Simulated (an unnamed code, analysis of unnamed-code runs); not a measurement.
**V_Cl in monolayer HfNCl: energy, spin and levels**

Question: what does V_Cl cost in monolayer HfNCl, which spin state does it take, and where do its states lie against the vacuum level? Model: a cell of 54 host atoms with 1 Cl taken out, with vacuum above and below.

Method: plane-wave PAW DFT, PBEsol; supercells relaxed in a periodic cell with vacuum, the primitive cell and the final single points with the Coulomb interaction cut along the normal, in the unnamed code.

Report form: the programs' logs are mostly left out.

**1. Starting point**

The cell holds 53 atoms: 18 Hf, 18 N and 17 Cl. Cell: a = 10.675 Å, b = 10.675 Å, c = 39.000 Å, α = 90.0°, β = 90.0°, γ = 120.0°. It derives from HfNCl (HfNCl monolayer (from R-3m)), repeated 3×3×1. Vacuum lies along c. Nearest the centre at fractional (0.667, 0.667, 0.421): Hf49 at 2.72 Å, Hf32 at 2.72 Å, Hf26 at 2.72 Å, N50 at 3.03 Å, N44 at 3.03 Å, N27 at 3.03 Å, Cl40 at 3.56 Å, Cl52 at 3.56 Å.

As a file:

```xyz
53
Lattice="10.6751 0.0000 0.0000 -5.3376 9.2449 0.0000 0.0000 0.0000 39.0000" Properties=species:S:1:pos:R:3
Hf    0.0000    2.0544   20.7960
Hf    1.7792    1.0272   18.2040
N     0.0000    2.0544   18.6465
N     1.7792    1.0272   20.3535
Cl    3.5584    0.0000   16.4143
Cl    3.5584    0.0000   22.5857
Hf   -1.7792    5.1361   20.7960
Hf    0.0000    4.1089   18.2040
N    -1.7792    5.1361   18.6465
N     0.0000    4.1089   20.3535
Cl    1.7792    3.0816   16.4143
Cl    1.7792    3.0816   22.5857
Hf   -3.5584    8.2177   20.7960
Hf   -1.7792    7.1905   18.2040
N    -3.5584    8.2177   18.6465
N    -1.7792    7.1905   20.3535
Cl    0.0000    6.1633   16.4143
Cl    0.0000    6.1633   22.5857
Hf    3.5584    2.0544   20.7960
Hf    5.3376    1.0272   18.2040
N     3.5584    2.0544   18.6465
N     5.3376    1.0272   20.3535
Cl    7.1167    0.0000   16.4143
Cl    7.1167    0.0000   22.5857
Hf    1.7792    5.1361   20.7960
Hf    3.5584    4.1089   18.2040
N     1.7792    5.1361   18.6465
N     3.5584    4.1089   20.3535
Cl    5.3376    3.0816   16.4143
Cl    5.3376    3.0816   22.5857
Hf    0.0000    8.2177   20.7960
Hf    1.7792    7.1905   18.2040
N     0.0000    8.2177   18.6465
N     1.7792    7.1905   20.3535
Cl    3.5584    6.1633   22.5857
Hf    7.1167    2.0544   20.7960
Hf    8.8959    1.0272   18.2040
N     7.1167    2.0544   18.6465
N     8.8959    1.0272   20.3535
Cl   10.6751    0.0000   16.4143
Cl   10.6751    0.0000   22.5857
Hf    5.3376    5.1361   20.7960
Hf    7.1167    4.1089   18.2040
N     5.3376    5.1361   18.6465
N     7.1167    4.1089   20.3535
Cl    8.8959    3.0816   16.4143
Cl    8.8959    3.0816   22.5857
Hf    3.5584    8.2177   20.7960
Hf    5.3376    7.1905   18.2040
N     3.5584    8.2177   18.6465
N     5.3376    7.1905   20.3535
Cl    7.1167    6.1633   16.4143
Cl    7.1167    6.1633   22.5857
```

The cell's shortest repeat is 10.7 Å.

**2. The perfect sheet**

One layer is cut from the bulk crystal and relaxed, atoms and in-plane cell, with the Coulomb interaction cut along the normal so that the layer doesn't feel its images.

cell/input.yaml

```yaml
crystal:
  lattice:
    - [3.564587, 0.0, 0.0]
    - [-1.782293, 3.087023, 0.0]
    - [0.0, 0.0, 30.205207]
  atoms:
    - { symbol: Hf, position: [0.3333333, 0.6666667, 0.5429699] }
    - { symbol: Hf, position: [0.6666667, 0.3333333, 0.4570301] }
    - { symbol: "N", position: [0.3333333, 0.6666667, 0.471727] }
    - { symbol: "N", position: [0.6666667, 0.3333333, 0.528273] }
    - { symbol: Cl, position: [1.0, 0.0, 0.3972825] }
    - { symbol: Cl, position: [1.0, 0.0, 0.6027175] }
  periodic: [true, true, false]
basis:
  ecutwfc: 420
  xc_grid: 2
hamiltonian:
  xc: pbesol
kpoints:
  mp_grid: { grid: [11, 11, 1] }
scf:
  occupations: { method: fermi_dirac, width: 0.02 }
  max_iter: 100
relax:
  f_tol: 0.005
  max_steps: 60
  cell: {}
output:
  forces: true
checkpoint:
  write: "../cell.run"
  compress: false
  write_wavefunctions: false
  write_every: 100000
```

On the command line:

```
$ dft run input.yaml --threads 4 --pin off --max-ram 10362MiB --backend cpu --events-out ev --progress --plain --runs-dir out
```

Elapsed: 45 s, on 4 threads of Arm Neoverse N1, shared host; peak memory 1 GiB; 2.8 min of CPU time.

The in-plane vectors went from 3.565 and 3.565 Å, as in the bulk, to 3.558 and 3.558 Å; the layer is 6.17 Å thick between its outer atoms.

**3. Does the sheet stay flat and symmetric?**

The defect-free supercell is relaxed from atoms displaced by 0.08 Å at random. A buckling or a charge-density wave of the sheet itself would otherwise be counted to the defect.

pristine.relax/input.yaml

```yaml
crystal:
  lattice:
    - [10.6751189583, -8.645e-07, 0.0]
    - [-5.3375587304, 9.2449246385, 0.0]
    - [0.0, 0.0, 18.0]
  atoms:
    - { symbol: Hf, position: [0.1111111111, 0.2222222222, 0.5719983934] }
    - { symbol: Hf, position: [0.2222222222, 0.1111111111, 0.4280016066] }
    - { symbol: "N", position: [0.1111111111, 0.2222222222, 0.4525840522] }
    - { symbol: "N", position: [0.2222222222, 0.1111111111, 0.5474159478] }
    - { symbol: Cl, position: [0.3333333333, 0.0, 0.3285719601] }
    - { symbol: Cl, position: [0.3333333333, 0.0, 0.6714280399] }
    - { symbol: Hf, position: [0.1111111111, 0.5555555556, 0.5719983934] }
    - { symbol: Hf, position: [0.2222222222, 0.4444444444, 0.4280016066] }
    - { symbol: "N", position: [0.1111111111, 0.5555555556, 0.4525840522] }
    - { symbol: "N", position: [0.2222222222, 0.4444444444, 0.5474159478] }
    - { symbol: Cl, position: [0.3333333333, 0.3333333333, 0.3285719601] }
    - { symbol: Cl, position: [0.3333333333, 0.3333333333, 0.6714280399] }
    - { symbol: Hf, position: [0.1111111111, 0.8888888889, 0.5719983934] }
    - { symbol: Hf, position: [0.2222222222, 0.7777777778, 0.4280016066] }
    - { symbol: "N", position: [0.1111111111, 0.8888888889, 0.4525840522] }
    - { symbol: "N", position: [0.2222222222, 0.7777777778, 0.5474159478] }
    - { symbol: Cl, position: [0.3333333333, 0.6666666667, 0.3285719601] }
    - { symbol: Cl, position: [0.3333333333, 0.6666666667, 0.6714280399] }
    - { symbol: Hf, position: [0.4444444444, 0.2222222222, 0.5719983934] }
    - { symbol: Hf, position: [0.5555555556, 0.1111111111, 0.4280016066] }
    - { symbol: "N", position: [0.4444444444, 0.2222222222, 0.4525840522] }
    - { symbol: "N", position: [0.5555555556, 0.1111111111, 0.5474159478] }
    - { symbol: Cl, position: [0.6666666667, 0.0, 0.3285719601] }
    - { symbol: Cl, position: [0.6666666667, 0.0, 0.6714280399] }
    - { symbol: Hf, position: [0.4444444444, 0.5555555556, 0.5719983934] }
    - { symbol: Hf, position: [0.5555555556, 0.4444444444, 0.4280016066] }
    - { symbol: "N", position: [0.4444444444, 0.5555555556, 0.4525840522] }
    - { symbol: "N", position: [0.5555555556, 0.4444444444, 0.5474159478] }
    - { symbol: Cl, position: [0.6666666667, 0.3333333333, 0.3285719601] }
    - { symbol: Cl, position: [0.6666666667, 0.3333333333, 0.6714280399] }
    - { symbol: Hf, position: [0.4444444444, 0.8888888889, 0.5719983934] }
    - { symbol: Hf, position: [0.5555555556, 0.7777777778, 0.4280016066] }
    - { symbol: "N", position: [0.4444444444, 0.8888888889, 0.4525840522] }
    - { symbol: "N", position: [0.5555555556, 0.7777777778, 0.5474159478] }
    - { symbol: Cl, position: [0.6666666667, 0.6666666667, 0.3285719601] }
    - { symbol: Cl, position: [0.6666666667, 0.6666666667, 0.6714280399] }
    - { symbol: Hf, position: [0.7777777778, 0.2222222222, 0.5719983934] }
    - { symbol: Hf, position: [0.8888888889, 0.1111111111, 0.4280016066] }
    - { symbol: "N", position: [0.7777777778, 0.2222222222, 0.4525840522] }
    - { symbol: "N", position: [0.8888888889, 0.1111111111, 0.5474159478] }
    - { symbol: Cl, position: [1.0, 0.0, 0.3285719601] }
    - { symbol: Cl, position: [1.0, 0.0, 0.6714280399] }
    - { symbol: Hf, position: [0.7777777778, 0.5555555556, 0.5719983934] }
    - { symbol: Hf, position: [0.8888888889, 0.4444444444, 0.4280016066] }
    - { symbol: "N", position: [0.7777777778, 0.5555555556, 0.4525840522] }
    - { symbol: "N", position: [0.8888888889, 0.4444444444, 0.5474159478] }
    - { symbol: Cl, position: [1.0, 0.3333333333, 0.3285719601] }
    - { symbol: Cl, position: [1.0, 0.3333333333, 0.6714280399] }
    - { symbol: Hf, position: [0.7777777778, 0.8888888889, 0.5719983934] }
    - { symbol: Hf, position: [0.8888888889, 0.7777777778, 0.4280016066] }
    - { symbol: "N", position: [0.7777777778, 0.8888888889, 0.4525840522] }
    - { symbol: "N", position: [0.8888888889, 0.7777777778, 0.5474159478] }
    - { symbol: Cl, position: [1.0, 0.6666666667, 0.3285719601] }
    - { symbol: Cl, position: [1.0, 0.6666666667, 0.6714280399] }
basis:
  ecutwfc: 420
  xc_grid: 2
hamiltonian:
  xc: pbesol
kpoints:
  mp_grid: { grid: [1, 1, 1] }
scf:
  occupations: { method: fermi_dirac, width: 0.01 }
  max_iter: 100
output:
  forces: true
relax:
  f_tol: 0.015
  max_steps: 100
  random_displacement: { amplitude: 0.08, seed: 7301 }
```

Wall time 2 min (4 threads); peak memory 2.4 GiB.

At the zone centre alone the symmetric supercell lies within 3 meV an atom of the primitive cell's dense mesh.

It ends 0.004 eV below the symmetric cell, so the symmetric sheet is kept as the host.

**4. Band edges against the vacuum level**

With the interaction cut along the normal, the potential far from the sheet is the zero of energy, so band edges and defect states of different cells share one scale, as long as a cell has no dipole along the normal.

host/input.yaml

```yaml
crystal:
  lattice:
    - [3.5583729861, -2.882e-07, 0.0]
    - [-1.7791862435, 3.0816415462, 0.0]
    - [0.0, 0.0, 39.0]
  atoms:
    - { symbol: Hf, position: [0.3333333333, 0.6666666667, 0.5332300277] }
    - { symbol: Hf, position: [0.6666666667, 0.3333333333, 0.4667699723] }
    - { symbol: "N", position: [0.3333333333, 0.6666666667, 0.4781157164] }
    - { symbol: "N", position: [0.6666666667, 0.3333333333, 0.5218842836] }
    - { symbol: Cl, position: [1.0, 0.0, 0.4208793662] }
    - { symbol: Cl, position: [1.0, 0.0, 0.5791206338] }
  periodic: [true, true, false]
basis:
  ecutwfc: 420
  xc_grid: 2
hamiltonian:
  xc: pbesol
kpoints:
  mp_grid: { grid: [3, 3, 1] }
  band_path: { path: [VBM, CBM], npoints: 1 }
scf:
  occupations: { method: fixed }
  max_iter: 100
output:
  forces: true
  eigenvalues: true
  write_potential: true
  volumetric_format: npy
```

The job ended after 12 s (4 threads; peak memory 0.8 GiB).

The band edges were searched for over the zone, on the density of this mesh. The valence top lies 6.67 eV and the conduction bottom 4.33 eV below the vacuum level: a gap of 2.34 eV.

**5. Relaxing the neutral defect**

Atoms start from random displacements, so no symmetry is imposed. The relaxation runs in a plain periodic cell, 20 Å high against 39 Å with the cut-off, with 14 Å between the perfect sheet and its image; that is cheaper, but a defect with a dipole feels the field of its images there. The electron count is odd, and the moment is held at 1 μB.

q0_M1.relax/input.yaml

```yaml
crystal:
  lattice:
    - [10.67511896, -8.6e-07, 0.0]
    - [-5.33755873, 9.24492464, 0.0]
    - [0.0, 0.0, 20.0]
  atoms:
    - { symbol: Hf, position: [0.11111111, 0.22222222, 0.56479855] }
    - { symbol: Hf, position: [0.22222222, 0.11111111, 0.43520145] }
    - { symbol: "N", position: [0.11111111, 0.22222222, 0.45732565] }
    - { symbol: "N", position: [0.22222222, 0.11111111, 0.54267435] }
    - { symbol: Cl, position: [0.33333333, 0.0, 0.34571476] }
    - { symbol: Cl, position: [0.33333333, 0.0, 0.65428524] }
    - { symbol: Hf, position: [0.11111111, 0.55555556, 0.56479855] }
    - { symbol: Hf, position: [0.22222222, 0.44444444, 0.43520145] }
    - { symbol: "N", position: [0.11111111, 0.55555556, 0.45732565] }
    - { symbol: "N", position: [0.22222222, 0.44444444, 0.54267435] }
    - { symbol: Cl, position: [0.33333333, 0.33333333, 0.34571476] }
    - { symbol: Cl, position: [0.33333333, 0.33333333, 0.65428524] }
    - { symbol: Hf, position: [0.11111111, 0.88888889, 0.56479855] }
    - { symbol: Hf, position: [0.22222222, 0.77777778, 0.43520145] }
    - { symbol: "N", position: [0.11111111, 0.88888889, 0.45732565] }
    - { symbol: "N", position: [0.22222222, 0.77777778, 0.54267435] }
    - { symbol: Cl, position: [0.33333333, 0.66666667, 0.34571476] }
    - { symbol: Cl, position: [0.33333333, 0.66666667, 0.65428524] }
    - { symbol: Hf, position: [0.44444444, 0.22222222, 0.56479855] }
    - { symbol: Hf, position: [0.55555556, 0.11111111, 0.43520145] }
    - { symbol: "N", position: [0.44444444, 0.22222222, 0.45732565] }
    - { symbol: "N", position: [0.55555556, 0.11111111, 0.54267435] }
    - { symbol: Cl, position: [0.66666667, 0.0, 0.34571476] }
    - { symbol: Cl, position: [0.66666667, 0.0, 0.65428524] }
    - { symbol: Hf, position: [0.44444444, 0.55555556, 0.56479855] }
    - { symbol: Hf, position: [0.55555556, 0.44444444, 0.43520145] }
    - { symbol: "N", position: [0.44444444, 0.55555556, 0.45732565] }
    - { symbol: "N", position: [0.55555556, 0.44444444, 0.54267435] }
    - { symbol: Cl, position: [0.66666667, 0.33333333, 0.34571476] }
    - { symbol: Cl, position: [0.66666667, 0.33333333, 0.65428524] }
    - { symbol: Hf, position: [0.44444444, 0.88888889, 0.56479855] }
    - { symbol: Hf, position: [0.55555556, 0.77777778, 0.43520145] }
    - { symbol: "N", position: [0.44444444, 0.88888889, 0.45732565] }
    - { symbol: "N", position: [0.55555556, 0.77777778, 0.54267435] }
    - { symbol: Cl, position: [0.66666667, 0.66666667, 0.65428524] }
    - { symbol: Hf, position: [0.77777778, 0.22222222, 0.56479855] }
    - { symbol: Hf, position: [0.88888889, 0.11111111, 0.43520145] }
    - { symbol: "N", position: [0.77777778, 0.22222222, 0.45732565] }
    - { symbol: "N", position: [0.88888889, 0.11111111, 0.54267435] }
    - { symbol: Cl, position: [1.0, 0.0, 0.34571476] }
    - { symbol: Cl, position: [1.0, 0.0, 0.65428524] }
    - { symbol: Hf, position: [0.77777778, 0.55555556, 0.56479855] }
    - { symbol: Hf, position: [0.88888889, 0.44444444, 0.43520145] }
    - { symbol: "N", position: [0.77777778, 0.55555556, 0.45732565] }
    - { symbol: "N", position: [0.88888889, 0.44444444, 0.54267435] }
    - { symbol: Cl, position: [1.0, 0.33333333, 0.34571476] }
    - { symbol: Cl, position: [1.0, 0.33333333, 0.65428524] }
    - { symbol: Hf, position: [0.77777778, 0.88888889, 0.56479855] }
    - { symbol: Hf, position: [0.88888889, 0.77777778, 0.43520145] }
    - { symbol: "N", position: [0.77777778, 0.88888889, 0.45732565] }
    - { symbol: "N", position: [0.88888889, 0.77777778, 0.54267435] }
    - { symbol: Cl, position: [1.0, 0.66666667, 0.34571476] }
    - { symbol: Cl, position: [1.0, 0.66666667, 0.65428524] }
basis:
  ecutwfc: 420
  xc_grid: 2
hamiltonian:
  xc: pbesol
kpoints:
  mp_grid: { grid: [1, 1, 1] }
magnetization:
  spin_polarized: true
  initial_magnetization: 1
  spin_locking: { lock_magnetization: hard }
scf:
  occupations: { method: fixed }
  max_iter: 100
output:
  forces: true
relax:
  f_tol: 0.03
  max_steps: 80
  random_displacement: { amplitude: 0.05, seed: 7251 }
```

Run time: 28 min. Hardware: 4 threads; peak memory 4.1 GiB; 1.9 h of CPU time.

In the next tables energies count from the displaced start, and moves from the positions in the input.

The steps of the relaxation (22 of 27):

```tsv
step	energy less that of the first step (eV)	largest force component (eV/Å)
1	0.0000	1.5916
2	-0.6002	0.7220
3	-1.0961	0.9372
5	-1.1270	0.6603
6	-1.2405	0.0843
7	-1.2437	0.0443
8	-1.2449	0.0210
10	-1.2451	0.0035
11	-1.2451	0.0042
12	-1.2452	0.0102
13	-1.1706	0.5333
15	-1.2452	0.0139
16	-1.2453	0.0167
17	-1.2454	0.0208
18	-1.2461	0.0408
20	-1.2579	0.1704
21	-1.2736	0.2727
22	-1.1881	0.4294
23	-1.2957	0.2297
25	-1.3162	0.0714
26	-1.3148	0.1465
27	-1.3213	0.0178
```

Relaxation steps 5, 13, 22, 24, 26 were tried and not accepted.

The atoms that moved most (Å, from the sites as typed, ahead of the random displacement, the mean shift of all atoms taken out):

```tsv
atom	dx	dy	dz	length
N50	0.015	-0.089	-0.077	0.119
N27	0.069	0.058	-0.077	0.119
N44	-0.085	0.031	-0.076	0.118
Hf49	0.075	0.030	0.082	0.115
Hf26	-0.012	-0.080	0.082	0.115
Hf32	-0.064	0.050	0.081	0.115
N21	0.016	-0.058	0.030	0.068
N33	-0.058	0.015	0.031	0.068
```

Neighbours of the ideal centre at the end:

```tsv
atom	distance (Å)
Hf32	2.835
Hf26	2.838
Hf49	2.842
N27	2.913
N50	2.917
N44	2.919
Cl23	3.525
Cl11	3.526
Cl17	3.527
Cl52	3.530
Cl29	3.531
Cl40	3.535
```

With the common shift of the atoms taken out, the largest displacement is 0.12 Å, and the sheet with its defect is 0.03 Å thicker than the perfect one.

(Continued in part 2 of 2.)

[Logs are printed without paths, hosts, clocks, repeated set-up lines and the standing remarks that a program may print on its own settings, such as how far it seeks lower states.]

[Hosts, paths, dates, database ids (printed as entryN), source tags and the programs' standing remarks are cut or masked in the printed files.]

[Maps of the electrostatic potential energy from the unnamed code leave out the sawtooth potential of an applied field or a dipole correction, so their vacuum need not be flat.]
